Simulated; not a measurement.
# CuF2: which magnetic order is lowest, part 3 of 3

Does CuF2 prefer parallel or opposed moments?

Plane-wave spin-polarised DFT; first run at PBEsol with U = 6 eV on Cu d; each input names its own settings.

So far, largest site moment (μB): step 2 (run 1 (ferro ++)) 0.788; step 5 (order 4, typed as antiferro +−) 0.768; step 6 (run 5 (antiferro q=(1/2,1/2,1/2) +−+−)) 0.777; step 7 (order 6, typed as antiferro q=(1/2,0,0) +−−+) 0.767; step 8 (start 7: antiferro +−) 0.768.

### 9. Order 8, typed as antiferro q=(0,1/2,0) +−+−

Level of this step: PBEsol with U = 6 eV on Cu d; plane-wave spin-polarised DFT, collinear, default PAW files, self-consistent single point.

An open shell under U can end in several orbital states, so this order is run again from the occupation matrices of the lowest run so far.

input.yaml

```yaml
crystal:
  lattice:
    - [3.32, 0.0, 0.0]
    - [0.0, 9.08, 0.0]
    - [-2.7868682953, 0.0, 4.5589330534]
  atoms:
    - { symbol: Cu, position: [0.0, 0.0, 0.0], spin: 1.0 }
    - { symbol: Cu, position: [0.0, 0.5, 0.0], spin: -1.0 }
    - { symbol: Cu, position: [0.0, 0.25, 0.5], spin: 1.0 }
    - { symbol: Cu, position: [0.0, 0.75, 0.5], spin: -1.0 }
    - { symbol: F, position: [0.256, 0.15, 0.3] }
    - { symbol: F, position: [0.256, 0.65, 0.3] }
    - { symbol: F, position: [0.744, 0.4, 0.2] }
    - { symbol: F, position: [0.744, 0.9, 0.2] }
    - { symbol: F, position: [0.744, 0.35, 0.7] }
    - { symbol: F, position: [0.744, 0.85, 0.7] }
    - { symbol: F, position: [0.256, 0.1, 0.8] }
    - { symbol: F, position: [0.256, 0.6, 0.8] }
magnetization:
  spin_polarized: true
kpoints:
  mp_grid: { grid: [8, 3, 6] }
hamiltonian:
  xc: pbesol
  hubbard:
    occupation_matrices:
      a0_more:
        matrix:
          - [0.996, 0.0003, 0.0014, 0.0006, 0.0007]
          - [0.0003, 0.9935, -0.0003, -0.0014, -0.0027]
          - [0.0014, -0.0003, 0.9929, -0.0022, 0.0008]
          - [0.0006, -0.0014, -0.0022, 0.9954, -0.0004]
          - [0.0007, -0.0027, 0.0008, -0.0004, 0.9937]
      a0_less:
        matrix:
          - [0.957, 0.0628, 0.1267, 0.0687, 0.0649]
          - [0.0628, 0.8946, -0.198, -0.1086, -0.105]
          - [0.1267, -0.198, 0.599, -0.2172, -0.2022]
          - [0.0687, -0.1086, -0.2172, 0.8794, -0.1104]
          - [0.0649, -0.105, -0.2022, -0.1104, 0.8901]
      a1_more:
        matrix:
          - [0.996, 0.0003, -0.0014, 0.0006, -0.0007]
          - [0.0003, 0.9935, 0.0003, -0.0014, 0.0027]
          - [-0.0014, 0.0003, 0.9929, 0.0022, 0.0008]
          - [0.0006, -0.0014, 0.0022, 0.9954, 0.0004]
          - [-0.0007, 0.0027, 0.0008, 0.0004, 0.9937]
      a1_less:
        matrix:
          - [0.957, 0.0628, -0.1267, 0.0687, -0.0649]
          - [0.0628, 0.8946, 0.198, -0.1086, 0.105]
          - [-0.1267, 0.198, 0.599, 0.2172, -0.2022]
          - [0.0687, -0.1086, 0.2172, 0.8794, 0.1104]
          - [-0.0649, 0.105, -0.2022, 0.1104, 0.8901]
    sites:
      - { site: 0, l: d, u_eff: 6.0, starting_ns: [{ spin: up, occupation_matrix: a0_more }, { spin: down, occupation_matrix: a0_less }] }
      - { site: 1, l: d, u_eff: 6.0, starting_ns: [{ spin: up, occupation_matrix: a0_less }, { spin: down, occupation_matrix: a0_more }] }
      - { site: 2, l: d, u_eff: 6.0, starting_ns: [{ spin: up, occupation_matrix: a1_more }, { spin: down, occupation_matrix: a1_less }] }
      - { site: 3, l: d, u_eff: 6.0, starting_ns: [{ spin: up, occupation_matrix: a1_less }, { spin: down, occupation_matrix: a1_more }] }
scf:
  occupations: { method: fermi_dirac, width: 0.02 }
  lower_state_search: "off"
checkpoint:
  write: ground.run
  compress: false
  write_wavefunctions: false
  write_every: 100000
```

Run with:

```console
dft run input.yaml --threads 4 --pin off --max-ram 15360MiB --backend cpu --events-out ev --progress --plain --runs-dir out
```

Numbers of over 12 decimals in the logs are rounded to 6 here.

The program printed:

```text
[...]
Crystal: 12 atoms, lattice volume = 137.432 Å³
Basis set: ecut = 420 eV, 2689 PW (Γ)
Bands: 82, of which v1, the nominal top of the filled ones, is band 66 counted from 1 (65 counted from 0)
Symmetry: 2 space group operations
[...]
k-points: 52 of 144 (time reversal used)
[...]
Starting moments: Σ|m| = 4 μB on 4 of 12 sites
[...]
Free energy (F): -32750.607635 eV
[...]
Internal energy: -32750.607635 eV  (E = F + TS)
E sigma→0 (E₀):  -32750.607635 eV
Fermi energy:    5.817370 eV
[...]
--- Specified on-site occupations, and those of the state reported ---
  electrons in the specified blocks: 36.7664 specified, 36.7510 found
[...]
Occupation matrices written to <dir>
[key lines of the parts left out:]
SCF converged after 16 iterations
Magnetization: 0.0000 μB (66.0000 up, 66.0000 down)
```

It took 24 s on 4 threads of Arm Neoverse V2, shared host; peak memory 1.1 GiB.

The run ends antiferromagnetic, with moments up to 0.776 μB, 4.66 meV an atom below the first run in free energy.

It ends on the same state as the earlier run of this order.

### 10. Run 9 (antiferro q=(1/2,1/2,1/2) +−+−)

An open shell under U can end in several orbital states, so this order is run again from the occupation matrices of the lowest run so far.

input.yaml, the sections that differ from step 9:

```yaml
crystal:
  lattice:
    - [6.64, 0.0, 0.0]
    - [3.32, 4.54, 0.0]
    - [0.5331317047, 0.0, 4.5589330534]
  atoms:
    - { symbol: Cu, position: [0.0, 0.0, 0.0], spin: 1.0 }
    - { symbol: Cu, position: [0.5, 0.0, 0.0], spin: -1.0 }
    - { symbol: Cu, position: [0.5, 0.5, 0.5], spin: 1.0 }
    - { symbol: Cu, position: [0.0, 0.5, 0.5], spin: -1.0 }
    - { symbol: F, position: [0.828, 0.3, 0.3] }
    - { symbol: F, position: [0.328, 0.3, 0.3] }
    - { symbol: F, position: [0.872, 0.8, 0.2] }
    - { symbol: F, position: [0.372, 0.8, 0.2] }
    - { symbol: F, position: [0.672, 0.7, 0.7] }
    - { symbol: F, position: [0.172, 0.7, 0.7] }
    - { symbol: F, position: [0.628, 0.2, 0.8] }
    - { symbol: F, position: [0.128, 0.2, 0.8] }
kpoints:
  mp_grid: { grid: [4, 5, 5] }
# magnetization, hamiltonian, scf, checkpoint: as in step 9
```

The program printed:

```text
[...]
Crystal: 12 atoms, lattice volume = 137.432 Å³
Basis set: ecut = 420 eV, 2697 PW (Γ)
Bands: 82, of which v1, the nominal top of the filled ones, is band 66 counted from 1 (65 counted from 0)
Symmetry: 2 space group operations
[...]
k-points: 51 of 100
[...]
Starting moments: Σ|m| = 4 μB on 4 of 12 sites
[...]
Free energy (F): -32750.605513 eV
[...]
Internal energy: -32750.605513 eV  (E = F + TS)
E sigma→0 (E₀):  -32750.605513 eV
Fermi energy:    5.835918 eV
[...]
--- Specified on-site occupations, and those of the state reported ---
  electrons in the specified blocks: 36.7664 specified, 36.7493 found
[...]
Occupation matrices written to <dir>
[key lines of the parts left out:]
SCF converged after 16 iterations
Magnetization: 0.0000 μB (66.0000 up, 66.0000 down)
```

The job ended after 24 s (4 threads; peak memory 1.2 GiB).

The run ends antiferromagnetic, with moments up to 0.777 μB, 4.48 meV an atom below the first run in free energy.

It ends on the same state as the earlier run of this order.

### 11. Run 10 (antiferro q=(0,1/2,1/2) +−+−)

The same order again, its shells started from the orbital state of the lowest run.

input.yaml, the sections that differ from step 10:

```yaml
crystal:
  lattice:
    - [3.32, 0.0, 0.0]
    - [0.0, 9.08, 0.0]
    - [-2.7868682953, 4.54, 4.5589330534]
  atoms:
    - { symbol: Cu, position: [0.0, 0.0, 0.0], spin: 1.0 }
    - { symbol: Cu, position: [0.0, 0.5, 0.0], spin: -1.0 }
    - { symbol: Cu, position: [0.0, 0.0, 0.5], spin: 1.0 }
    - { symbol: Cu, position: [0.0, 0.5, 0.5], spin: -1.0 }
    - { symbol: F, position: [0.256, 0.0, 0.3] }
    - { symbol: F, position: [0.256, 0.5, 0.3] }
    - { symbol: F, position: [0.744, 0.3, 0.2] }
    - { symbol: F, position: [0.744, 0.8, 0.2] }
    - { symbol: F, position: [0.744, 0.0, 0.7] }
    - { symbol: F, position: [0.744, 0.5, 0.7] }
    - { symbol: F, position: [0.256, 0.7, 0.8] }
    - { symbol: F, position: [0.256, 0.2, 0.8] }
kpoints:
  mp_grid: { grid: [8, 3, 6] }
# magnetization, hamiltonian, scf, checkpoint: as in step 10
```

The program printed:

```text
[...]
Crystal: 12 atoms, lattice volume = 137.432 Å³
Basis set: ecut = 420 eV, 2685 PW (Γ)
Bands: 82, of which v1, the nominal top of the filled ones, is band 66 counted from 1 (65 counted from 0)
Symmetry: 2 space group operations
[...]
k-points: 74 of 144
[...]
Starting moments: Σ|m| = 4 μB on 4 of 12 sites
[...]
Free energy (F): -32750.604702 eV
[...]
Internal energy: -32750.604702 eV  (E = F + TS)
E sigma→0 (E₀):  -32750.604702 eV
Fermi energy:    5.857137 eV
[...]
--- Specified on-site occupations, and those of the state reported ---
  electrons in the specified blocks: 36.7664 specified, 36.7485 found
[...]
Occupation matrices written to <dir>
[key lines of the parts left out:]
SCF converged after 16 iterations
Magnetization: 0.0000 μB (66.0000 up, 66.0000 down)
```

It took 17 s on 4 threads; peak memory 1.4 GiB.

The run ends antiferromagnetic, with moments up to 0.778 μB, 4.42 meV an atom below the first run in free energy.

It ends on the same state as the earlier run of this order.

### 12. Start 11: ferro ++

The same order again, its shells started from the orbital state of the lowest run.

input.yaml

```yaml
crystal:
  lattice:
    - [3.32, 0.0, 0.0]
    - [0.0, 4.54, 0.0]
    - [-2.7868682953, 0.0, 4.5589330534]
  atoms:
    - { symbol: Cu, position: [0.0, 0.0, 0.0], spin: 1.0 }
    - { symbol: Cu, position: [0.0, 0.5, 0.5], spin: 1.0 }
    - { symbol: F, position: [0.256, 0.3, 0.3] }
    - { symbol: F, position: [0.744, 0.8, 0.2] }
    - { symbol: F, position: [0.744, 0.7, 0.7] }
    - { symbol: F, position: [0.256, 0.2, 0.8] }
magnetization:
  spin_polarized: true
kpoints:
  mp_grid: { grid: [8, 6, 6] }
hamiltonian:
  xc: pbesol
  hubbard:
    occupation_matrices:
      a0_more:
        matrix:
          - [0.996, 0.0003, 0.0014, 0.0006, 0.0007]
          - [0.0003, 0.9935, -0.0003, -0.0014, -0.0027]
          - [0.0014, -0.0003, 0.9929, -0.0022, 0.0008]
          - [0.0006, -0.0014, -0.0022, 0.9954, -0.0004]
          - [0.0007, -0.0027, 0.0008, -0.0004, 0.9937]
      a0_less:
        matrix:
          - [0.957, 0.0628, 0.1267, 0.0687, 0.0649]
          - [0.0628, 0.8946, -0.198, -0.1086, -0.105]
          - [0.1267, -0.198, 0.599, -0.2172, -0.2022]
          - [0.0687, -0.1086, -0.2172, 0.8794, -0.1104]
          - [0.0649, -0.105, -0.2022, -0.1104, 0.8901]
      a1_more:
        matrix:
          - [0.996, 0.0003, -0.0014, 0.0006, -0.0007]
          - [0.0003, 0.9935, 0.0003, -0.0014, 0.0027]
          - [-0.0014, 0.0003, 0.9929, 0.0022, 0.0008]
          - [0.0006, -0.0014, 0.0022, 0.9954, 0.0004]
          - [-0.0007, 0.0027, 0.0008, 0.0004, 0.9937]
      a1_less:
        matrix:
          - [0.957, 0.0628, -0.1267, 0.0687, -0.0649]
          - [0.0628, 0.8946, 0.198, -0.1086, 0.105]
          - [-0.1267, 0.198, 0.599, 0.2172, -0.2022]
          - [0.0687, -0.1086, 0.2172, 0.8794, 0.1104]
          - [-0.0649, 0.105, -0.2022, 0.1104, 0.8901]
    sites:
      - { site: 0, l: d, u_eff: 6.0, starting_ns: [{ spin: up, occupation_matrix: a0_more }, { spin: down, occupation_matrix: a0_less }] }
      - { site: 1, l: d, u_eff: 6.0, starting_ns: [{ spin: up, occupation_matrix: a1_more }, { spin: down, occupation_matrix: a1_less }] }
scf:
  occupations: { method: fermi_dirac, width: 0.02 }
  lower_state_search: "off"
checkpoint:
  write: ground.run
  compress: false
  write_wavefunctions: false
  write_every: 100000
```

The program printed:

```text
[...]
Crystal: 6 atoms, lattice volume = 68.716 Å³
Basis set: ecut = 420 eV, 1353 PW (Γ)
Bands: 41, of which v1, the nominal top of the filled ones, is band 33 counted from 1 (32 counted from 0)
Symmetry: 4 space group operations
[...]
k-points: 104 of 288
[...]
Starting moments: Σ|m| = 2 μB on 2 of 6 sites
[...]
Free energy (F): -16375.275851 eV
[...]
Internal energy: -16375.275851 eV  (E = F + TS)
E sigma→0 (E₀):  -16375.275851 eV
Fermi energy:    5.812113 eV
[...]
--- Specified on-site occupations, and those of the state reported ---
  electrons in the specified blocks: 18.3832 specified, 18.3657 found
[...]
Occupation matrices written to <dir>
[key lines of the parts left out:]
SCF converged after 16 iterations
Magnetization: 2.0000 μB (34.0000 up, 32.0000 down)
```

Elapsed: 12 s, on 4 threads; peak memory 0.72 GiB.

The run ends ferromagnetic, with moments up to 0.788 μB.

It ends on the same state as the earlier run of this order.

### 13. Ranking

Lowest of the starts tried; no proof of the ground state. Ranking, by row:

```
                   typed order        final state  order kept  energy over the lowest (meV an atom)  energy (meV a magnetic atom)  largest moment (μB)  net moment (μB a cell)  atoms
    antiferro q=(1/2,0,0) +--+  antiferromagnetic         yes                                     0                             0                0.767                       0     12
                  antiferro +-  antiferromagnetic         yes                                 0.817                         2.451                0.768                       0      6
    antiferro q=(0,1/2,0) +-+-  antiferromagnetic         yes                                 4.123                         12.37                0.776                       0     12
antiferro q=(1/2,1/2,1/2) +-+-  antiferromagnetic         yes                                   4.3                          12.9                0.777                       0     12
  antiferro q=(0,1/2,1/2) +-+-  antiferromagnetic         yes                                 4.367                          13.1                0.778                       0     12
                      ferro ++      ferromagnetic         yes                                 8.784                         26.35                0.788                       2      6
```

### 14. Check by the couplings

Couplings from a run on the lowest state (constrained moments), the nearest shells, then any above a tenth of the largest J:

```
 pair  distance (Å)  mean J (meV)  range within the shell (meV)
Cu–Cu          3.32         0.116                             0
Cu–Cu          3.51         -2.94                             0
Cu–Cu          3.75         0.129                             0
Cu–Cu          4.54        0.0690                             0
Cu–Cu          4.59        4.0e-4                             0
Cu–Cu          5.34       -0.0832                             0
Cu–Cu          5.62       -0.0667                          0.13
Cu–Cu          5.71       0.00891                             0
Cu–Cu          6.46        -0.158                          0.32
```

With E = −Σ J e·e over ordered pairs, summed pair by pair out to 9.18 Å, the orders cost (meV a magnetic atom):

```
                   typed order  self-consistent  from the couplings
    antiferro q=(1/2,0,0) +--+              0.0                 0.0
                  antiferro +-              2.5                 2.4
    antiferro q=(0,1/2,0) +-+-             12.4                12.4
antiferro q=(1/2,1/2,1/2) +-+-             12.9                12.8
  antiferro q=(0,1/2,1/2) +-+-             13.1                13.1
                      ferro ++             26.4                24.9
```

### 15. Outcome

| Item | Value |
| --- | --- |
| lowest state found | antiferromagnetic (typed antiferro q=(1/2,0,0) +−−+) |
| largest site moment in that state | 0.767 μB |
| net moment a cell in that state | 0 μB |
| next state | antiferromagnetic, 2.45 meV a magnetic atom higher |

**Reading.** Of the runs that finished, the antiferromagnetic state from the start «antiferro q=(1/2,0,0) +−−+» lies lowest, with moments up to 0.767 μB, 2.5 meV a magnetic atom below the next, another antiferromagnetic state. The moments on Cu change by no more than 3 % between the orders, so they keep their size. The couplings rank the orders as the self-consistent runs do; the largest miss is 1.50 meV, on an order at 26.4 meV.

What this leaves open: The k meshes of the cells are not all equivalent, which blurs small differences. Only 6 distinct collinear end states were compared; further patterns, canted and longer-period orders are not in the ranking. The cell is a database entry; whether it is the phase that this substance takes at low temperature was not checked, so the results belong to this structure alone. The program's own search for lower states was off in the run that this rests on.

[Logs and program files are shortened in this print: banners, set-up blocks, solver, clock and traceback lines can be left out without a mark of their own.]

[Logs are printed without paths, hosts, clocks, repeated set-up lines and the standing remarks that a program may print on its own settings, such as how far it seeks lower states.]

[Hosts, paths, dates, database ids (printed as entryN), source tags and the programs' standing remarks are cut or masked in the printed files.]

[Where a cell is said to come from a database of computed structures, the database is the Materials Project.]
